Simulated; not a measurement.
# Formation energy and levels of the interstitial Cu_i (void) in BP (F-43m)

Charge states of Cu_i (void) in BP (F-43m), set against the band edges. Model: a cell of 54 host atoms with 1 Cu put in.

Program: an electronic-structure code. Level of theory: place-levels on r2SCAN runs: charge-transition levels and formation energies with image-charge correction and potential alignment at the atomic sites; PAW set soft_1. Results are calculated unless marked as measured.

## (1) Set-up

The cell holds 55 atoms: 27 B, 27 P and 1 Cu. Cell: a = 9.623 Å, b = 9.623 Å, c = 9.623 Å, α = 60.0°, β = 60.0°, γ = 60.0°. It derives from BP (space group F-43m). Nearest the centre at fractional (0.750, 0.083, 0.750): Cu55 at 0.00 Å, B41 at 1.96 Å, B5 at 1.96 Å, B37 at 1.96 Å, B47 at 1.96 Å, P52 at 2.27 Å, P36 at 2.27 Å, P54 at 2.27 Å.

As a file:

```xyz
55
Lattice="0.0000 6.8046 6.8046 6.8046 0.0000 6.8046 6.8046 6.8046 0.0000" Properties=species:S:1:pos:R:3 pbc="T T T"
B     0.0000    0.0000    0.0000
P     3.4023    3.4023    3.4023
B     2.2682    2.2682    0.0000
P     5.6705    5.6705    3.4023
B     4.5364    4.5364    0.0000
P     7.9386    7.9386    3.4023
B     2.2682    0.0000    2.2682
P     5.6705    3.4023    5.6705
B     4.5364    2.2682    2.2682
P     7.9386    5.6705    5.6705
B     6.8046    4.5364    2.2682
P    10.2068    7.9386    5.6705
B     4.5364    0.0000    4.5364
P     7.9386    3.4023    7.9386
B     6.8046    2.2682    4.5364
P    10.2068    5.6705    7.9386
B     9.0727    4.5364    4.5364
P    12.4750    7.9386    7.9386
B     0.0000    2.2682    2.2682
P     3.4023    5.6705    5.6705
B     2.2682    4.5364    2.2682
P     5.6705    7.9386    5.6705
B     4.5364    6.8046    2.2682
P     7.9386   10.2068    5.6705
B     2.2682    2.2682    4.5364
P     5.6705    5.6705    7.9386
B     4.5364    4.5364    4.5364
P     7.9386    7.9386    7.9386
B     6.8046    6.8046    4.5364
P    10.2068   10.2068    7.9386
B     4.5364    2.2682    6.8046
P     7.9386    5.6705   10.2068
B     6.8046    4.5364    6.8046
P    10.2068    7.9386   10.2068
B     9.0727    6.8046    6.8046
P    12.4750   10.2068   10.2068
B     0.0000    4.5364    4.5364
P     3.4023    7.9386    7.9386
B     2.2682    6.8046    4.5364
P     5.6705   10.2068    7.9386
B     4.5364    9.0727    4.5364
P     7.9386   12.4750    7.9386
B     2.2682    4.5364    6.8046
P     5.6705    7.9386   10.2068
B     4.5364    6.8046    6.8046
P     7.9386   10.2068   10.2068
B     6.8046    9.0727    6.8046
P    10.2068   12.4750   10.2068
B     4.5364    4.5364    9.0727
P     7.9386    7.9386   12.4750
B     6.8046    6.8046    9.0727
P    10.2068   10.2068   12.4750
B     9.0727    9.0727    9.0727
P    12.4750   12.4750   12.4750
Cu    5.6705   10.2068    5.6705
```

The host's dielectric constants go in as inputs: 9.31 for the electrons alone, 9.42 with the ions, computed on the host (DFPT, PBEsol, on the r2SCAN cell), and a cell off the functional's own equilibrium shifts the ionic part.

The cell's shortest repeat is 9.6 Å.

## (2) The runs of each charge state

Levels follow from differences of total energies between charge states, each relaxed by itself.

Each atom starts 0.05 Å or so off its site in a random direction: a symmetric start keeps its symmetry, and would miss off-centre moves and Jahn–Teller distortions. Forces are taken on a 2×2×2 shifted mesh. The cell holds 1 electron fewer than the neutral one, with a uniform background that keeps it neutral on the whole.

The sampling was tested on the host first: at the k-points planned (1x1x1 shifted 0.25 0.25 0.25) its energy lies 0.152 eV an atom from the dense-mesh value, so the final energies take a denser sampling.

One state's input; the others differ in charge, spin, start and seed, and in occupations where the table says so.

The input, qp1.relax/input.yaml:

```yaml
crystal:
  lattice:
    - [0.0, 2.26818541, 2.26818541]
    - [2.26818541, 0.0, 2.26818541]
    - [2.26818541, 2.26818541, 0.0]
  atoms:
    - { symbol: B, position: [0.0, 0.0, 0.0] }
    - { symbol: P, position: [0.75, 0.75, 0.75] }
  supercell: [3, 3, 3]
  defects: [{ interstitial: { symbol: Cu, position: [0.75, 0.083333, 0.75] } }]
total_charge: 1
basis:
  ecutwfc: 500
  xc_grid: 2
hamiltonian:
  xc: r2scan
  pseudopotentials: { kind: paw, paw: { folder: soft_1 } }
kpoints:
  mp_grid: { grid: [2, 2, 2], shift: [0.5, 0.5, 0.5] }
scf:
  occupations: { method: fixed }
  max_iter: 100
output:
  forces: true
  charged_corrections: { epsilon: 9.31, static_epsilon: 9.42 }
relax:
  f_tol: 0.02
  max_steps: 80
  random_displacement: { amplitude: 0.05, seed: 4865 }
checkpoint:
  write: "../qp1.relax.run"
  compress: false
  write_wavefunctions: true
  write_every: 100000
```

Run with:

```console
dft run input.yaml --threads 4 --pin off --max-ram 7536MiB --backend cpu --events-out ev --progress --plain --runs-dir out
```

The run of this state that the levels use, under r2SCAN:

The input, qp1.point/input.yaml:

```yaml
crystal:
  checkpoint: "../qp1.relax.run"
  host: checkpoint
total_charge: 1
basis:
  ecutwfc: 500
  xc_grid: 2
hamiltonian:
  xc: r2scan
  pseudopotentials: { kind: paw, paw: { folder: soft_1 } }
kpoints:
  mp_grid: { grid: [2, 2, 2], shift: [0.5, 0.5, 0.5] }
scf:
  occupations: { method: fixed }
  max_iter: 100
output:
  forces: true
  eigenvalues: true
  charged_corrections:
    epsilon: 9.31
    static_epsilon: 9.42
    defect_position: [0.75, 0.083333, 0.75]
  eigenstates: { localisation: true }
  populations: true
  band_densities: [{ bands: [v1, v1] }, { bands: [c1, c1] }]
  write_density: true
  write_potential: true
  volumetric_format: npy
  elf: true
checkpoint:
  read: "../qp1.relax.run"
  write: "../qp1.point.run"
  compress: false
  write_wavefunctions: false
  write_every: 100000
```

Relaxations under r2SCAN at a 2×2×2 shifted mesh; times on 4 threads of Arm Neoverse V1, shared host:

| charge | moment (μB) | occupations | outcome | steps | largest displacement against the far atoms (Å) | time |
| --- | --- | --- | --- | --- | --- | --- |
| 0 | 1 | fixed | converged | 8 | 0.09 | 7.5 min |
| +1 | 0 | fixed | converged | 5 | 0.08 | 2.6 min |
| +2 | 1 | fixed | converged | 8 | 0.09 | 8.8 min |

Single points under r2SCAN at a 2×2×2 shifted mesh; times on 4 threads of Arm Neoverse V1, shared host:

| charge | moment (μB) | occupations | outcome | time |
| --- | --- | --- | --- | --- |
| 0 | 1 | fixed | converged | 65 s |
| +1 | 0 | fixed | converged | 28 s |
| +2 | 1 | fixed | converged | 56 s |

Distances (Å) from Cu55 to the nearest atoms after relaxation with r2SCAN:

| charge | moment (μB) | 1. | 2. | 3. | 4. | 5. | 6. |
| --- | --- | --- | --- | --- | --- | --- | --- |
| 0 | 1 | B 2.04 | B 2.05 | B 2.05 | B 2.05 | P 2.35 | P 2.35 |
| +1 | 0 | B 2.04 | B 2.05 | B 2.05 | B 2.05 | P 2.35 | P 2.35 |
| +2 | 1 | B 2.04 | B 2.05 | B 2.05 | B 2.05 | P 2.35 | P 2.35 |

## (3) Placing the levels, r2SCAN

A charged cell interacts with its images and the background, and its potential has another zero than the host's. place-levels removes the first by a point-charge model, screened by the static dielectric constant since the ions have relaxed around the charge, and the second by comparing potentials at atoms far from the defect.

The host is a run of the defect-free crystal in the same cutoffs, grids and k-points, so that basis and sampling errors cancel in part in the differences. The host is run in a cell of 2 atoms on a matching mesh. Its band edges are searched through the zone by a band path, so the gap is smaller than, or equal to, that on the mesh. Chemical potentials are energies per atom of Cu (fcc), run with the same functional and cutoff.

The input, levels.point.yaml:

```yaml
host:
  run: host.point.run
states: [q0_M1.point.run, qp1.point.run, qp2_M1.point.run]
geometry_from:
  q0_M1.point.run: q0_M1.relax.run
  qp1.point.run: qp1.relax.run
  qp2_M1.point.run: qp2_M1.relax.run
  host.point.run: host.relax.run
chemical_potentials:
  Cu:
    energy: -6631.253193
    dataset: "<sha256 of the dataset>"
epsilon: 9.31
static_epsilon: 9.42
vertical:
  - { from: qp1.point.run, to: qp1.point_neutral.run }
  - { from: qp2_M1.point.run, to: qp2_M1.point_neutral.run }
```

Run with:

```console
dft place-levels levels.point.yaml -- --threads 4 --pin off --max-ram 7536MiB
```

Numbers of over 12 decimals in the logs are rounded to 6 here.

The program printed:

```text
[... repeated set-up lines and file paths are left out, and long positions are rounded to six places ...]
(+2/+1) 0.031 eV beneath the valence edge (-0.900 eV without the band-filling correction), in the valence band
(+1/0) 1.437 eV above the valence edge, in the conduction band
formation energy of charge +2: +3.501 eV with the Fermi level at the valence edge
formation energy of charge +1: +3.469 eV with the Fermi level at the valence edge
formation energy of charge 0: +4.906 eV with the Fermi level at the valence edge
vertical +1 to 0: no energy, since no alignment is typed
  the change from vertical[0].from (qp1.point.run) to vertical[0].to (qp1.point_neutral.run): by its potential at epsilon 9.31 it stands at 0.629 0.962 0.629, with an rms radius of about 5.3 Å (3.1 3.1 3.1 Å across the planes of the cell's vectors); [...]
vertical +2 to 0: no energy, since no alignment is typed
  the change from vertical[1].from (qp2_M1.point.run) to vertical[1].to (qp2_M1.point_neutral.run): by its potential at epsilon 9.31 it stands at 0.657 0.983 0.650, with an rms radius of about 5.1 Å (3.0 2.9 2.9 Å across the planes of the cell's vectors); [...]
  edges by r2scan, gap 1.407 eV; the host is sampled to repeats of 19.25 Å
  the defect's cells are sampled to repeats of 19.25 Å, like sampling
  charge +2: -31395.9336 eV with its correction of +1.533 eV, at epsilon 9.42, aligned at sites: +0.2513 eV, mean over 24 atomic sites at or beyond 4.81 Å from the defect at [0.7500, 0.0833, 0.7500], with +0.000000 for the charge's moments and without [...]
  charge +1: -31387.6041 eV with its correction of +0.625 eV, at epsilon 9.42, aligned at sites: +0.3677 eV, mean over 24 atomic sites at or beyond 4.81 Å from the defect at [0.7500, 0.0833, 0.7500], with +0.000000 for the charge's moments and without [...]
  charge 0: +0.000 eV for its dipole among its images, +0.000 omitted
  of states[2] (qp2_M1.point.run): it parts from the run at its places by a charge that spreads by about 3 Å along one vector (1.4 Å or more is wide), by its potential at epsilon 9.31, taken for that of held ions (one typed too small widens it), where the [...]
  of states[1] (qp1.point.run): it parts from the run at its places by a charge that spreads by about 3.1 Å along one vector (1.4 Å or more is wide), by its potential at epsilon 9.31, taken for that of held ions (one typed too small widens it), where the cell [...]
  of states[0] (q0_M1.point.run): stability_check_not_made
  of vertical[0].from (qp1.point.run): it parts from the run at its places by a charge that spreads by about 3.1 Å along one vector (1.4 Å or more is wide), by its potential at epsilon 9.31, taken for that of held ions (one typed too small widens it), where [...]
  of vertical[0].to (qp1.point_neutral.run): stability_check_not_made
  of vertical[1].from (qp2_M1.point.run): band_overlap_at_count; stability_check_not_made; of the run under geometry_from: band_overlap_at_count; [...]
  of vertical[1].to (qp2_M1.point_neutral.run): stability_check_not_made
```

Elapsed: 0.32 s, on 4 threads of Arm Neoverse V1, shared host.

Levels between the charges placed, in eV above the valence top:

|  | gap (eV) | (+2/+1) | (+1/0) |
| --- | --- | --- | --- |
| r2SCAN | 1.41 | -0.03 | 1.44 |

Corrections by state:

| charge | moment (μB) | image terms and alignment (eV) | band filling (eV) | ε used | over the lowest of its charge, as the program ranks them, band filling apart (eV) |
| --- | --- | --- | --- | --- | --- |
| +2 | 1.0 | 1.533 | -0.868 | 9.42 | 0.000 |
| +1 | 0.0 | 0.625 | - | 9.42 | 0.000 |
| 0 | 1.0 | 0.000 | - | - | 0.000 |

The charged structures listed were also run neutral, and place-levels reads from each pair, by the potential or the spins, how wide the charge is by which they differ; that can be the carrier of either run.

| charge | rms radius (Å) | spread where it is widest against the cell (Å) | wide from (Å) | reading |
| --- | --- | --- | --- | --- |
| +2 | 5.1 | 2.95 | 1.36 | wide |
| +1 | 5.3 | 3.06 | 1.36 | wide |

The neutral runs of these pairs need not share the spin of the lowest neutral state, and very wide values only mean spread over the cell.

From the program's caveats on the states, each cut to its opening words:

- charge +2 (1 μB): it parts from the run at its places by a charge that spreads by about 3 Å along one vector (1.4 Å or more is wide), by its potential at epsilon 9.31, taken for [...]
- charge +2 (1 μB): a band-filling correction moves a carrier to the host's band edge, which changes its energy by -0.868 eV
- charge +2 (1 μB): filled levels lie above empty ones at the fixed electron count
- charge +2 (1 μB), 0 (1 μB): flagged: stability check not made
- charge +1: it parts from the run at its places by a charge that spreads by about 3.1 Å along one vector (1.4 Å or more is wide), by its potential at epsilon 9.31, taken [...]

Formation energies (eV), elemental references (Δμ(Cu) = 0.00 eV):

| charge | Fermi level at the valence top | at the conduction bottom |
| --- | --- | --- |
| +2 | 3.50 | 6.31 |
| +1 | 3.47 | 4.88 |
| 0 | 4.91 | 4.91 |

## (4) Summary of results

| Property | Result |
| --- | --- |
| gap of the host | 1.41 eV (r2SCAN) |
| level (plus 2/plus 1) | 0.03 eV below the valence top (-0.90 eV above the valence top without the band-filling term) |
| level (plus 1/0) | 1.44 eV above the valence top, past the conduction bottom |
| lowest of the charges placed, just above the valence top (0.02 eV) | +1 |
| lowest of the charges placed, just below the conduction bottom (0.02 eV) | +1 |
| lowest formation energy at mid-gap of the charges run, elemental references | 4.17 eV |

What this shows: Of the charges placed (0, +1 and +2), +1 is the lowest from 0.02 eV above the valence top to 0.02 eV below the conduction bottom, a gap of 1.41 eV. (+1/0) lies 0.03 eV from a band edge, less than the doubt on such levels. Charges below 0 were not placed, so these runs say nothing of levels that involve them. States placed: +2 at 1 μB; +1 at 0 μB; 0 at 1 μB. Other spin states or structures, where not listed, weren't placed. The program finds carriers beyond a band edge of the host and adds a band-filling term at charge +2 (-0.87 eV); steps to such a charge show no bound level, and a defect level inside a band would be read the same way. Corrections reach 1.5 eV, so the cell is small for these charges and their levels are rough. Cu is taken at its element; compounds, which aren't counted here, bound the chemical potentials and would shift these formation energies. What this leaves open: r2SCAN makes the gap too small and tends to spread out bound carriers.

[Logs are printed without paths, hosts, clocks, repeated set-up lines and the standing remarks that a program may print on its own settings, such as how far it seeks lower states.]

[Hosts, paths, dates, database ids (printed as entryN), source tags and the programs' standing remarks are cut or masked in the printed files.]

[Where a table of states has a column of steps, it counts the stored structures, which are thinned; the runs took as many ionic steps or more.]

[A defect's name tells the site on which it was built; relaxed atoms can leave that site.]

[For some hosts the program warned that the k-mesh of the response run may be too coarse for force constants and the static dielectric constant; such warnings are not shown here.]
